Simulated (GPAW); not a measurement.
## Monolayer T-TaS2, strain -4 %: surface electronic structure

How far below the vacuum do the levels of monolayer T-TaS2, strain -4 % lie, and where along the normal do they sit? The plain 1×1 cell leaves out the charge-density wave that the real sheet forms. Spin–orbit coupling is left out of the bands unless a step names it.

Program: GPAW 26.7.0. Level of theory: DFT, PBEsol, PAW datasets of GPAW, plane waves, scalar-relativistic. Results are calculated unless marked as measured.

## 1. Set-up

The cell holds 3 atoms: 2 S and 1 Ta. Its edges and angles: a = 3.216 Å, b = 3.216 Å, c = 17.930 Å, α = 90.0°, β = 90.0°, γ = 120.0°. It derives from TaS2. How the cell was made: sheets cut from a layered crystal; 1 sheet; biaxial strain (%): -4. Regions: L1, 1 atom (1 S); L2, 1 atom (1 Ta); L3, 1 atom (1 S). Vacuum lies along c.

Coordinates:

```xyz
3
Lattice="3.2160 0.0000 0.0000 -1.6080 2.7851 0.0000 0.0000 0.0000 17.9300" Properties=species:S:1:pos:R:3
S     0.0000    1.8568   10.4300
Ta    0.0000    0.0000    8.9650
S     1.6080    0.9284    7.5000
```

## 2. Relaxation

The cut or typed positions aren't at rest, and spectra shift with geometry, so the relaxation comes first.

run.py

```python
import json
import numpy as np
from ase import Atoms
from ase.parallel import paropen
from gpaw import GPAW, PW, FermiDirac, Mixer, MixerDif, setup_paths
from ase.constraints import FixAtoms
from ase.optimize import BFGS

setup_paths.insert(0, '.')
atoms = Atoms(['S', 'Ta', 'S'],
              cell=[[3.216, 0.0, 0.0], [-1.608, 2.785138, 0.0], [0.0, 0.0, 17.93]],
              scaled_positions=[[0.333333, 0.666667, 0.581707], [0.0, 0.0, 0.5], [0.666667, 0.333333, 0.418293]],
              pbc=(True, True, True),
              magmoms=[0.0, -0.6, 0.0])
params = dict(mode=PW(420),
              xc='PBEsol',
              kpts={'size': (6, 6, 1), 'gamma': True},
              occupations=FermiDirac(0.02),
              nbands=-8,
              maxiter=200,
              txt='gs.txt',
              mixer=MixerDif(0.05, 8, 80))
atoms.calc = calc = GPAW(**params)
opt = BFGS(atoms, trajectory='relax.traj', logfile='relax.log')
done = opt.run(fmax=0.03, steps=45)
atoms.get_potential_energy()
ef = calc.get_fermi_level()
nk, ns = len(calc.get_ibz_k_points()), calc.get_number_of_spins()
out = dict(free=atoms.get_potential_energy(force_consistent=True), ef=ef, nel=calc.get_number_of_electrons(), cell=atoms.cell[:], frac=atoms.get_scaled_positions(wrap=False),
           eig=[[calc.get_eigenvalues(k, s) for k in range(nk)] for s in range(ns)], forces=atoms.get_forces(apply_constraint=False), moments=atoms.get_magnetic_moments(), done=bool(done))
out['v'] = calc.get_electrostatic_potential().mean(axis=(0, 1))
with paropen('out.json', 'w') as f:
    json.dump(out, f, default=lambda a: a.tolist())
```

On the command line:

```bash
$ gpaw-setup -f PBEsol S > setup.log
$ gpaw-setup -f PBEsol Ta > setup.log
$ OMP_NUM_THREADS=1 mpirun -n 4 gpaw python run.py > run.log
```

Numbers of over 12 decimals in the logs are rounded to 6 here.

Output:

```text
__  _  _
 | _ |_)|_||  |
 |__||  | ||/\| - 26.7.0

units:  Angstrom and eV
cores:  4
OpenMP: True

Versions:

Paths:

Git-hashes:

OMP_NUM_THREADS: 1

Environment variables:
  GPAW_CPUPY:          False
  GPAW_DEBUG:          False
  GPAW_MPI_BACKEND:    cgpaw
  GPAW_MPI_OPTIONS:    None
  GPAW_NO_C_EXTENSION: False
  GPAW_NO_GPU_MPI:     False
  GPAW_TRACE:          False
  GPAW_USE_GPUS:       False

Input parameters:
  mode=PW(ecut=420.0),
  kpts=MonkhorstPack(size=(6, 6, 1), gamma=True),
  maxiter=200,
  mixer=Pulay(name='pulay', nmaxold=8, beta=0.05, weight=80, sigma=0.015, g_ss=None),
  nbands=-8,
  occupations=Occupations(name='fermi-dirac', width=0.02, fixmagmom=False),
  xc=XC(name='PBEsol')

Diagonalizing LCAO Hamiltonian
Converting LCAO to pw mode

         S

       Ta
            S

Atoms  # Å, Bohr magnetons
|   | symbol |         x |        y |         z |    initial magnetic moments |
|---|--------|-----------|----------|-----------|-----------------------------|
| 0 |      S | -0.000002 | 1.856760 | 10.430007 | ( 0.0000,  0.0000,  0.0000) |
| 1 |     Ta |  0.000000 | 0.000000 |  8.965000 | ( 0.0000,  0.0000, -0.6000) |
| 2 |      S |  1.608002 | 0.928378 |  7.499993 | ( 0.0000,  0.0000,  0.0000) |

Unit cell  # Å
| periodic |         x |        y |         z |   lengths |     angles |
|----------|-----------|----------|-----------|-----------|------------|
|      yes |  3.216000 | 0.000000 |  0.000000 |  3.216000 |  90.000000 |
|      yes | -1.608000 | 2.785138 |  0.000000 |  3.216000 |  90.000000 |
|      yes |  0.000000 | 0.000000 | 17.930000 | 17.930000 | 119.999997 |

Number of symmetries: 2
Symmetry operations  # r_c * U_cc + t_c -> r_c
|   | kind |            matrix            |
|---|------|------------------------------|
| 0 |  E   |  1, 0, 0,  0, 1, 0,  0, 0, 1 |
| 1 |  i   | -1, 0, 0,  0,-1, 0,  0, 0,-1 |

BZ-sampling:
  Number of BZ points: 36
  Number of IBZ points: 20

  Monkhorst-Pack size: [6, 6, 1]
  Monkhorst-Pack shift: [0.083333, 0.083333, 0.0]

K-points  # in reciprocal-cell coordinates
|     |                                coordinates |     weight |
|-----|--------------------------------------------|------------|
|   0 | (  0.00000000,   0.00000000,   0.00000000) | 0.02777778 |
|   1 | (  0.00000000,   0.16666667,   0.00000000) | 0.05555556 |
|   2 | (  0.00000000,   0.33333333,   0.00000000) | 0.05555556 |
|   3 | (  0.00000000,   0.50000000,   0.00000000) | 0.02777778 |
|   4 | (  0.16666667,  -0.33333333,   0.00000000) | 0.05555556 |
|   5 | (  0.16666667,  -0.16666667,   0.00000000) | 0.05555556 |
|   6 | (  0.16666667,   0.00000000,   0.00000000) | 0.05555556 |
|   7 | (  0.16666667,   0.16666667,   0.00000000) | 0.05555556 |
|   8 | (  0.16666667,   0.33333333,   0.00000000) | 0.05555556 |
|   9 | (  0.16666667,   0.50000000,   0.00000000) | 0.05555556 |
| ... |                                            |            |
|  19 | (  0.50000000,   0.50000000,   0.00000000) | 0.02777778 |

Plane wave coefficients: 3191
Cutoff: 420.0 eV

Spin-components: 2 (collinear spins)
Bands:           21
Projectors:      16
Spin-degeneracy: 1
Datatype:        complex128

  Storage: CPU
  Wave functions: 42_887_040 bytes (10_721_760 per core)
  Projectors: 23_485_760 bytes (5_871_440 per core)

Parallelization:
  kpt:    4
  domain: 1
  band:   1

Density:
  Valence electrons: 25.0
  Components: 2
  Grid points: [16 16 90]
  Charge: 0.0  # |e|

Potential:
  Grid points: [16 16 90]

species:
  S:
    name:    Sulfur
    Z:       16.0
    valence: 6
    core:    10
    charge:  0.0  # [|e|]
    compensation charges:
      type: gauss
      rc: 0.24  # [Å]
      lmax: 2
    cutoffs:
      filter: 1.77  # [Å]
      core: 1.66  # [Å]
    projectors
    | kind |    occ | energy [eV] | rcut [Å] |
    |------|--------|-------------|----------|
    |   3s |  2.000 |     -17.192 |    0.974 |
    |   3p |  4.000 |      -6.978 |    0.979 |
    |    s |        |      10.020 |    0.974 |
    |    p |        |      20.234 |    0.979 |
    |    d |        |       0.000 |    0.900 |

    Using partial waves for S as LCAO basis

  Ta:
    name:    Tantalum
    Z:       73.0
    valence: 13
    core:    60
    charge:  0.0  # [|e|]
    compensation charges:
      type: gauss
      rc: 0.42  # [Å]
      lmax: 2
    cutoffs:
      filter: 2.36  # [Å]
      core: 3.45  # [Å]
    projectors
    | kind |    occ | energy [eV] | rcut [Å] |
    |------|--------|-------------|----------|
    |   5s |  2.000 |     -72.818 |    1.365 |
    |   6s |  2.000 |      -5.457 |    1.365 |
    |   5p |  6.000 |     -39.444 |    1.349 |
    |   6p |  0.000 |      -1.369 |    1.349 |
    |   5d |  3.000 |      -3.632 |    1.307 |
    |    d |        |      23.579 |    1.307 |

    Using partial waves for Ta as LCAO basis

Reference energy: -445726.538969  # eV

eigensolver:
  PPCG
  Converge bands: occupied
  niter=2

density mixing:
  Pulay-Mixer
  Linear mixing parameters: 0.05
  Old densities: 8
  Fourier metric: weight=80, sigma=0.015

occupation numbers:
  Fermi-Dirac:
    width: 0.0200  # eV

poisson solver:
  ecut: 3360.0  # eV

xc functional:
  name: PBEsol with 2 nearest neighbor stencil

Initialization done in: 1.009 s

convergence criteria:
- Maximum [total energy] change in last 3 cyles: 0.0005 eV / valence electron
- Maximum integral of absolute [dens]ity change: 0.0001 electrons / valence electron
- Maximum integral of absolute [eigenst]ate change: 4e-08 eV^2 / valence electron
maximum number of iterations: 200

SCF iterations
|iter     |     time |      energy | eigst |  dens |  magmom |
|---------|----------|-------------|-------|-------|---------|
|iter:   1|       0s |  -22.492654 | +0.35 |       |  -0.5989|
|iter:   2|       1s |  -22.477082 | -1.05 | -1.07 |  -0.5829|
|iter:   3|       2s |  -22.105428 | -1.43 | -1.09 |  -0.4558|
|iter:   4|       3s |  -22.083033 | -2.12 | -1.37 |  -0.3964|
|iter:   5|       3s |  -22.100431 | -2.62 | -1.49 |  -0.2264|
|iter:   6|       4s |  -22.096721 | -3.28 | -1.89 |  -0.2165|
|iter:   7|       5s |  -22.094519c| -3.21 | -2.01 |  -0.1772|
|iter:   8|       6s |  -22.094759c| -4.05 | -2.33 |  -0.1737|
|iter:   9|       7s |  -22.095783c| -4.14 | -2.32 |  -0.1211|
|iter:  10|       8s |  -22.096103c| -4.82 | -2.61 |  -0.1088|
|iter:  11|       8s |  -22.096399c| -4.76 | -2.60 |  -0.0775|
|iter:  12|       9s |  -22.096505c| -5.79 | -2.87 |  -0.0661|
|iter:  13|      10s |  -22.096635c| -5.87 | -2.95 |  -0.0527|
|iter:  14|      11s |  -22.096729c| -5.24 | -2.98 |  -0.0174|
|iter:  15|      12s |  -22.096732c| -6.48 | -3.39 |  -0.0158|
|iter:  16|      12s |  -22.096747c| -6.41 | -3.42 |  -0.0072|
|iter:  17|      13s |  -22.096749c| -6.92 | -3.72 |  -0.0067|
|iter:  18|      14s |  -22.096748c| -7.34 | -3.87 |  -0.0038|
|iter:  19|      15s |  -22.096750c| -7.67c| -4.07c|  -0.0019|

Converged in 19 steps
SCF loop duration: 15.565 s (0.819 s/step)
Energy contributions relative to reference atoms: (reference = -445726.538969)

Energy contributions:
  Kinetic:          47.438894
  Coulomb:         -44.390026
  Zero:             -0.205076
  External:          0.000000
  Xc:              -24.938246
  Entropy:          -0.004591
  Spinorbit:         0.000000
  ----------------------------
  Free energy:     -22.099045
  Extrapolated:    -22.096750

dipole moment: (-5.771032, -9.995721, -0.000009)  # |e|*Ang

Total magnetic moment: (0.000000, 0.000000, -0.001934)

Local magnetic moments
|        x |        y |         z |
|----------|----------|-----------|
| 0.000000 | 0.000000 | -0.000402 |  # S    0
| 0.000000 | 0.000000 | -0.000415 |  # Ta   1
| 0.000000 | 0.000000 | -0.000402 |  # S    2

Fermi level: -0.223
Eigenvalues  # (at kpt = [0.000, 0.000, 0.000])
| band index |      eig [eV] | occ [0-1] |      eig [eV] | occ [0-1] |
|------------|---------------|-----------|---------------|-----------|
|          0 |       -68.528 |     1.000 |       -68.529 |     1.000 |
|        ... |               |           |               |           |
|          6 |        -7.233 |     1.000 |        -7.234 |     1.000 |
|          7 |        -4.615 |     1.000 |        -4.616 |     1.000 |
|          8 |        -4.615 |     1.000 |        -4.616 |     1.000 |
|          9 |        -3.249 |     1.000 |        -3.250 |     1.000 |
|         10 |        -0.890 |     1.000 |        -0.891 |     1.000 |
|         11 |        -0.890 |     1.000 |        -0.891 |     1.000 |
|         12 |        -0.280 |     0.945 |        -0.280 |     0.945 |
|         13 |        -0.280 |     0.945 |        -0.280 |     0.945 |
|         14 |         0.030 |     0.000 |         0.029 |     0.000 |
|         15 |         4.129 |     0.000 |         4.129 |     0.000 |
|         16 |         4.185 |     0.000 |         4.185 |     0.000 |
|         17 |         4.339 |     0.000 |         4.339 |     0.000 |
|         18 |         4.339 |     0.000 |         4.339 |     0.000 |
|         19 |         5.151 |     0.000 |         5.151 |     0.000 |
|         20 |         5.261 |     0.000 |         5.260 |     0.000 |

No gap
No difference between direct/indirect transitions

Forces  # eV/Ang
|        x |        y |        z |
|----------|----------|----------|
|  0.00043 | -0.00023 |  2.08698 |  # S    0
|  0.00000 |  0.00000 |  0.00000 |  # Ta   1
| -0.00043 |  0.00023 | -2.08698 |  # S    2

Force computation time: 0.067  # s

         S

       Ta
            S

Atoms  # Å, Bohr magnetons
|   | symbol |        x |        y |         z |    initial magnetic moments |
|---|--------|----------|----------|-----------|-----------------------------|
| 0 |      S | 0.000005 | 1.856756 | 10.459821 | ( 0.0000,  0.0000, -0.0004) |
| 1 |     Ta | 0.000000 | 0.000000 |  8.965000 | ( 0.0000,  0.0000, -0.0004) |
| 2 |      S | 1.607995 | 0.928382 |  7.470179 | ( 0.0000,  0.0000, -0.0004) |

Unit cell  # Å
| periodic |         x |        y |         z |   lengths |     angles |
|----------|-----------|----------|-----------|-----------|------------|
|      yes |  3.216000 | 0.000000 |  0.000000 |  3.216000 |  90.000000 |
|      yes | -1.608000 | 2.785138 |  0.000000 |  3.216000 |  90.000000 |
|      yes |  0.000000 | 0.000000 | 17.930000 | 17.930000 | 119.999997 |

Initialization done in: 0.256 s

convergence criteria:
- Maximum [total energy] change in last 3 cyles: 0.0005 eV / valence electron
- Maximum integral of absolute [dens]ity change: 0.0001 electrons / valence electron
- Maximum integral of absolute [eigenst]ate change: 4e-08 eV^2 / valence electron
maximum number of iterations: 200

SCF iterations
|iter     |     time |      energy | eigst |  dens |  magmom |
|---------|----------|-------------|-------|-------|---------|
|iter:   1|      16s |  -22.282374 | -1.86 |       |  -0.0010|
|iter:   2|      17s |  -22.261633 | -3.80 | -1.91 |  -0.0010|
|iter:   3|      18s |  -22.225529 | -2.69 | -2.02 |  -0.0009|
|iter:   4|      18s |  -22.226268 | -2.90 | -2.19 |  -0.0010|
|iter:   5|      19s |  -22.206658 | -2.73 | -2.19 |  -0.0010|
|iter:   6|      20s |  -22.205123 | -3.73 | -2.51 |  -0.0011|
|iter:   7|      21s |  -22.204034c| -4.18 | -2.67 |  -0.0012|
|iter:   8|      22s |  -22.203982c| -5.27 | -3.05 |  -0.0013|
|iter:   9|      23s |  -22.203969c| -5.82 | -3.38 |  -0.0014|
|iter:  10|      23s |  -22.203961c| -6.31 | -3.83 |  -0.0016|
|iter:  11|      24s |  -22.203966c| -6.61 | -3.73 |  -0.0018|
|iter:  12|      25s |  -22.203965c| -7.64c| -4.40c|  -0.0019|

Converged in 12 steps
SCF loop duration: 9.395 s (0.783 s/step)
Energy contributions relative to reference atoms: (reference = -445726.538969)

Energy contributions:
  Kinetic:          42.133159
  Coulomb:         -40.019007
  Zero:             -0.197322
  External:          0.000000
  Xc:              -24.116813
  Entropy:          -0.007966
  Spinorbit:         0.000000
  ----------------------------
  Free energy:     -22.207948
  Extrapolated:    -22.203965

dipole moment: (-5.773447, -9.999905, 0.000021)  # |e|*Ang

Total magnetic moment: (0.000000, 0.000000, -0.001895)

Local magnetic moments
|        x |        y |         z |
|----------|----------|-----------|
| 0.000000 | 0.000000 | -0.000152 |  # S    0
| 0.000000 | 0.000000 | -0.000955 |  # Ta   1
| 0.000000 | 0.000000 | -0.000152 |  # S    2

Fermi level: -0.273
Eigenvalues  # (at kpt = [0.000, 0.000, 0.000])
| band index |      eig [eV] | occ [0-1] |      eig [eV] | occ [0-1] |
|------------|---------------|-----------|---------------|-----------|
|          0 |       -68.632 |     1.000 |       -68.633 |     1.000 |
|        ... |               |           |               |           |
|          4 |       -15.761 |     1.000 |       -15.761 |     1.000 |
|          5 |       -13.956 |     1.000 |       -13.956 |     1.000 |
|          6 |        -7.210 |     1.000 |        -7.210 |     1.000 |
|          7 |        -4.450 |     1.000 |        -4.451 |     1.000 |
|          8 |        -4.450 |     1.000 |        -4.451 |     1.000 |
|          9 |        -3.292 |     1.000 |        -3.292 |     1.000 |
|         10 |        -0.856 |     1.000 |        -0.856 |     1.000 |
|         11 |        -0.856 |     1.000 |        -0.856 |     1.000 |
|         12 |        -0.260 |     0.345 |        -0.261 |     0.356 |
|         13 |        -0.260 |     0.345 |        -0.261 |     0.356 |
|         14 |        -0.120 |     0.000 |        -0.121 |     0.000 |
|         15 |         4.127 |     0.000 |         4.127 |     0.000 |
|         16 |         4.171 |     0.000 |         4.171 |     0.000 |
|         17 |         4.171 |     0.000 |         4.171 |     0.000 |
|         18 |         4.217 |     0.000 |         4.217 |     0.000 |
|         19 |         5.147 |     0.000 |         5.147 |     0.000 |
|         20 |         5.295 |     0.000 |         5.295 |     0.000 |

No gap
No difference between direct/indirect transitions

Forces  # eV/Ang
|        x |        y |        z |
|----------|----------|----------|
| -0.00002 |  0.00002 |  1.58867 |  # S    0
|  0.00000 |  0.00000 |  0.00000 |  # Ta   1
|  0.00002 | -0.00002 | -1.58867 |  # S    2

Force computation time: 0.065  # s

         S

       Ta
            S

Atoms  # Å, Bohr magnetons
|   | symbol |        x |         y |         z |    initial magnetic moments |
|---|--------|----------|-----------|-----------|-----------------------------|
| 0 |      S | 0.000003 |  1.856758 | 10.554870 | ( 0.0000,  0.0000, -0.0002) |
| 1 |     Ta | 0.000000 | -0.000000 |  8.965000 | ( 0.0000,  0.0000, -0.0010) |
| 2 |      S | 1.607997 |  0.928380 |  7.375130 | ( 0.0000,  0.0000, -0.0002) |

Unit cell  # Å
| periodic |         x |        y |         z |   lengths |     angles |
|----------|-----------|----------|-----------|-----------|------------|
|      yes |  3.216000 | 0.000000 |  0.000000 |  3.216000 |  90.000000 |
|      yes | -1.608000 | 2.785138 |  0.000000 |  3.216000 |  90.000000 |
|      yes |  0.000000 | 0.000000 | 17.930000 | 17.930000 | 119.999997 |

Initialization done in: 0.258 s

convergence criteria:
- Maximum [total energy] change in last 3 cyles: 0.0005 eV / valence electron
- Maximum integral of absolute [dens]ity change: 0.0001 electrons / valence electron
- Maximum integral of absolute [eigenst]ate change: 4e-08 eV^2 / valence electron
maximum number of iterations: 200

SCF iterations
|iter     |     time |      energy | eigst |  dens |  magmom |
|---------|----------|-------------|-------|-------|---------|
|iter:   1|      26s |  -23.238219 | -0.85 |       |  -0.0025|
|iter:   2|      26s |  -22.983141 | -2.68 | -1.35 |  -0.0025|
|iter:   3|      27s |  -22.623863 | -1.86 | -1.48 |  -0.0026|
|iter:   4|      28s |  -22.455551 | -1.83 | -1.74 |  -0.0027|
|iter:   5|      29s |  -22.386817 | -2.09 | -1.73 |  -0.0028|
|iter:   6|      30s |  -22.371836 | -2.77 | -1.98 |  -0.0027|
|iter:   7|      31s |  -22.354461 | -2.71 | -1.92 |  -0.0025|
|iter:   8|      31s |  -22.354421 | -3.89 | -2.54 |  -0.0024|
|iter:   9|      32s |  -22.353512c| -4.19 | -2.54 |  -0.0023|
|iter:  10|      33s |  -22.353323c| -4.95 | -3.00 |  -0.0023|
|iter:  11|      34s |  -22.353308c| -5.71 | -3.34 |  -0.0021|
|iter:  12|      35s |  -22.353303c| -6.45 | -3.68 |  -0.0020|
|iter:  13|      36s |  -22.353303c| -7.38 | -4.19c|  -0.0020|
|iter:  14|      36s |  -22.353304c| -7.59c| -4.22c|  -0.0018|

Converged in 14 steps
SCF loop duration: 11.327 s (0.809 s/step)
Energy contributions relative to reference atoms: (reference = -445726.538969)

Energy contributions:
  Kinetic:          26.345056
  Coulomb:         -26.874688
  Zero:             -0.175169
  External:          0.000000
  Xc:              -21.645429
  Entropy:          -0.006148
  Spinorbit:         0.000000
  ----------------------------
  Free energy:     -22.356377
  Extrapolated:    -22.353304

dipole moment: (-5.777622, -10.007136, -0.000007)  # |e|*Ang

Total magnetic moment: (0.000000, 0.000000, -0.001810)

Local magnetic moments
|        x |        y |         z |
|----------|----------|-----------|
| 0.000000 | 0.000000 | -0.000185 |  # S    0
| 0.000000 | 0.000000 | -0.000773 |  # Ta   1
| 0.000000 | 0.000000 | -0.000185 |  # S    2

Fermi level: -0.451
Eigenvalues  # (at kpt = [0.000, 0.000, 0.000])
| band index |      eig [eV] | occ [0-1] |      eig [eV] | occ [0-1] |
|------------|---------------|-----------|---------------|-----------|
|          0 |       -68.828 |     1.000 |       -68.829 |     1.000 |
|        ... |               |           |               |           |
|          5 |       -14.003 |     1.000 |       -14.003 |     1.000 |
|          6 |        -7.131 |     1.000 |        -7.132 |     1.000 |
|          7 |        -3.906 |     1.000 |        -3.907 |     1.000 |
|          8 |        -3.906 |     1.000 |        -3.907 |     1.000 |
|          9 |        -3.425 |     1.000 |        -3.425 |     1.000 |
|         10 |        -0.722 |     1.000 |        -0.722 |     1.000 |
|         11 |        -0.722 |     1.000 |        -0.722 |     1.000 |
|         12 |        -0.529 |     0.981 |        -0.530 |     0.981 |
|         13 |        -0.133 |     0.000 |        -0.134 |     0.000 |
|         14 |        -0.133 |     0.000 |        -0.134 |     0.000 |
|         15 |         3.701 |     0.000 |         3.701 |     0.000 |
|         16 |         3.701 |     0.000 |         3.701 |     0.000 |
|         17 |         4.090 |     0.000 |         4.090 |     0.000 |
|         18 |         4.285 |     0.000 |         4.285 |     0.000 |
|         19 |         5.098 |     0.000 |         5.098 |     0.000 |
|         20 |         5.441 |     0.000 |         5.441 |     0.000 |

No gap
No difference between direct/indirect transitions

Forces  # eV/Ang
|        x |        y |        z |
|----------|----------|----------|
| -0.00002 |  0.00001 | -0.02010 |  # S    0
|  0.00000 |  0.00000 |  0.00000 |  # Ta   1
|  0.00002 | -0.00001 |  0.02010 |  # S    2

Force computation time: 0.068  # s
```

It took 40 s on 4 MPI ranks of Arm Neoverse V2, shared host.

(Part 1 of 3 ends here.)

[Logs are printed without paths, hosts, clocks, repeated set-up lines and the standing remarks that a program may print on its own settings, such as how far it seeks lower states.]

[Hosts, paths, dates, database ids (printed as entryN), source tags and the programs' standing remarks are cut or masked in the printed files.]

[Maps of the electrostatic potential energy from the unnamed code leave out the sawtooth potential of an applied field or a dipole correction, so their vacuum need not be flat; work functions include it.]
